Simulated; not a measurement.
## Predicting a coupling of Ca2AlFeO5 from a short series in U

One exchange coupling of Ca2AlFeO5 was computed for several values of U. Fit a simple law to all rows but one, and predict the row left out.

Calculated with an electronic-structure code; PBEsol with U = 4.5 eV on Fe d; plane-wave spin-polarised DFT, collinear, default PAW files, exchange couplings from one run's states.

In doubt: warnings of the run leave room for a lower electronic state (in some of the runs), so energies may not be the lowest and differences between runs may mislead.

## Step 1: Set-up

It takes space group Ima2 (No. 46, orthorhombic). The conventional cell has a = 14.474 Å, b = 5.686 Å, c = 5.437 Å, α = 90.00°, β = 90.00°, γ = 90.00°. Nearest to Ca lie 8 O at 2.34 to 3.01 Å. Nearest to Al lie 4 O at 1.76 to 1.83 Å. Nearest to Fe lie 6 O at 1.97 to 2.17 Å. O has 2 Al at 1.82 to 1.83 Å and 2 Ca at 2.39 Å nearest. Nearest to O lie 1 Al at 1.76 Å and 1 Fe at 2.17 Å and 3 Ca at 2.34 to 3.01 Å. Nearest to O lie 2 Fe at 1.97 to 1.99 Å and 4 Ca at 2.50 to 2.59 Å. Farther neighbours and most contacts between anions are not listed.

## Step 2: The reference run

File input.yaml:

```yaml
crystal:
  lattice:
    - [-7.237169, 2.843184, 2.718494]
    - [7.237169, -2.843184, 2.718494]
    - [7.237169, 2.843184, -2.718494]
  atoms:
    - { symbol: Ca, position: [0.9603065, 0.10161, 0.0785485] }
    - { symbol: Ca, position: [0.9603065, 0.381758, 0.3586965] }
    - { symbol: Ca, position: [0.0230615, 0.881758, 0.9214515] }
    - { symbol: Ca, position: [0.0230615, 0.60161, 0.6413035] }
    - { symbol: Al, position: [0.3850305, 0.212369, 0.6726615] }
    - { symbol: Al, position: [0.5397075, 0.712369, 0.3273385] }
    - { symbol: Fe, position: [0.503521, 0.503521, 0.0], spin: 3.8 }
    - { symbol: Fe, position: [0.503521, 0.003521, 0.5], spin: -3.8 }
    - { symbol: O, position: [0.9861845, 0.883158, 0.6030265] }
    - { symbol: O, position: [0.2801315, 0.383158, 0.3969735] }
    - { symbol: O, position: [0.4637125, 0.681167, 0.0765075] }
    - { symbol: O, position: [0.6046595, 0.387205, 0.9234925] }
    - { symbol: O, position: [0.6046595, 0.181167, 0.7174545] }
    - { symbol: O, position: [0.4637125, 0.887205, 0.2825455] }
    - { symbol: O, position: [0.4993005, 0.738429, 0.7328535] }
    - { symbol: O, position: [0.0055755, 0.766447, 0.2671465] }
    - { symbol: O, position: [0.4993005, 0.266447, 0.2608715] }
    - { symbol: O, position: [0.0055755, 0.238429, 0.7391285] }
magnetization:
  spin_polarized: true
kpoints:
  mp_grid: { grid: [8, 8, 8] }
  band_path:
    path:
      - [0.0, 0.0, 0.0]
      - [0.5, 0.0, 0.0]
      - [0.5, 0.5, 0.0]
      - [0.0, 0.0, 0.0]
      - [0.0, 0.0, 0.5]
      - [0.5, 0.5, 0.5]
      - [0.0, 0.5, 0.0]
    npoints: 11
hamiltonian:
  xc: pbesol
  hubbard:
    sites: [{ species: Fe, l: d, u_eff: 4.5, starting_ns: occupation_matrices }]
    projectors: ortho-atomic
scf:
  occupations: { method: fermi_dirac, width: 0.1 }
  lower_state_search: "off"
output:
  write_bands: true
  eigenstates:
    nscf_kmesh: { grid: [8, 8, 8] }
    top_band: c103
    exchange_couplings: { magnetic: [{ species: Fe }] }
checkpoint:
  read: ground.run
```

On the command line:

```
$ dft run input.yaml --threads 32 --pin off --max-ram 92160MiB --backend cuda --events-out ev --progress --plain --runs-dir out --max-vram 78GiB
```

Numbers of over 12 decimals in the logs are rounded to 6 here.

Log:

```text
[...]
k-point 149 ↓: bands = ["-82.6675", "-77.8416", "-48.8991", "-48.7308", "-48.6726", "-44.1264", "-44.0416", "-43.9884", "-30.7117", "-30.6971", "-30.6825", "-30.6647", "-12.2545", "-12.1903", "-12.1841", "-12.0586", "-11.9495", "-11.9295", "-11.9201", "-11.8384", "-11.8312", "-11.8167", "-11.7833", "-11.7158", "-9.9682", "-9.4503", "-9.4121", "-8.9200", "-8.8268", "-8.6423", "-8.5591", "-8.4634", "-8.4388", "-8.406 [...]
Occupation matrices written to <dir>
[key lines of the parts left out:]
SCF converged after 16 iterations
```

The job ended after 2.2 min (1 × NVIDIA GB200 with 32 threads of Arm Neoverse V2, shared host; peak memory 11 GiB).

The state is antiferromagnetic, the couplings are taken by the formula for constrained moments, and E = −Σ J_ij e_i·e_j over ordered pairs of unit vectors. The series follows the Fe–Fe pairs at 3.93 Å that are the strongest in this run. The other runs read the same saved state with another U_eff and converge it again.

## Step 3: The series

| U (eV) | J (meV) | mean-field temperature (K) | largest moment (μB) | cheapest rotation on the mesh | gap |
| --- | --- | --- | --- | --- | --- |
| 0 | -24.75 | 783 | 3.52 | not negative | open |
| 2.7 | ? | ? | ? | ? | ? |
| 4.5 | -20.73 | 701 | 3.80 | not negative | open |
| 6.3 | -18.85 | 641 | 3.87 | not negative | open |

The cheapest rotation is the lowest energy of a small turn of the moments; a negative one marks a state that is not the lowest by its couplings. Wanted: J at U = 2.7 eV.

## Step 4: The fit

As a first guess: antiferromagnetic exchange by virtual hops, direct or through an anion, goes as t²/(U + Δ) in its simplest form, with a hopping t and an offset Δ that U does not change. Then 1/|J| is a straight line in U: 1/|J| = a + b U.

| x = U | y = 1/\|J\| | x − x̄ | y − ȳ | fit |
| --- | --- | --- | --- | --- |
| 0 | 0.04040 | -3.6 | -0.00683 | 0.04019 |
| 4.5 | 0.04824 | 0.900 | 0.00101 | 0.04899 |
| 6.3 | 0.05305 | 2.70 | 0.00582 | 0.05251 |

With x̄ = 3.6 and ȳ = 0.04723, least squares gives b = Σ(x − x̄)(y − ȳ)/Σ(x − x̄)² = 0.001956 and a = ȳ − b x̄ = 0.04019. At x = 2.7 the line gives y = 0.04547, so J = -22.0 meV.

## Step 5: What came out

| Quantity | Value |
| --- | --- |
| J predicted by the fit | -22.0 meV |
| J of the withheld run | -23.0 meV |
| mean-field temperature of the withheld run | 773 K |
| largest moment of the withheld run | 3.72 μB |
| its cheapest rotation and gap | not negative, open |

**Reading.** The fit predicts -22.0 meV, and the withheld run gave -23.0 meV: a miss of 4.4 %. The line holds the rows used within 2 % of J. No offset Δ is read from this fit. A straight line in J itself holds these rows as well or better (within 1 %), so the series does not single out the hopping form.

Caveats: Temperatures are mean-field values for classical spins, which lie above the model's own transition. Against total energies, these couplings put the other orders at 93 meV («antiferro q=(0,1/2,0) +−+−», self-consistent 106), 94 meV («antiferro q=(0,0,1/2) +−+−», self-consistent 107), 86 meV («antiferro q=(0,1/2,1/2) +−+−», self-consistent 108) and 171 meV («ferro ++», self-consistent 241) a magnetic atom above «antiferro +−» (free energies at a smearing of 0.1 eV; pairs out to 11.5 Å, the last 1 Å of which moves the sums by up to 0.076 meV; q in fractions of the reciprocal vectors of the smallest cell). The cell is a computed entry of a database, at its computed volume; whether it is the phase that this substance takes at low temperature was not checked, so the results belong to this structure alone. The program's own search for lower states was off in the run that this rests on.

[Logs and program files are shortened in this print: banners, set-up blocks, solver, clock and traceback lines can be left out without a mark of their own.]

[Logs are printed without paths, hosts, clocks, repeated set-up lines and the standing remarks that a program may print on its own settings, such as how far it seeks lower states.]

[Hosts, paths, dates, database ids (printed as entryN), source tags and the programs' standing remarks are cut or masked in the printed files.]

[Where a cell is said to come from a database of computed structures, the database is the Materials Project.]
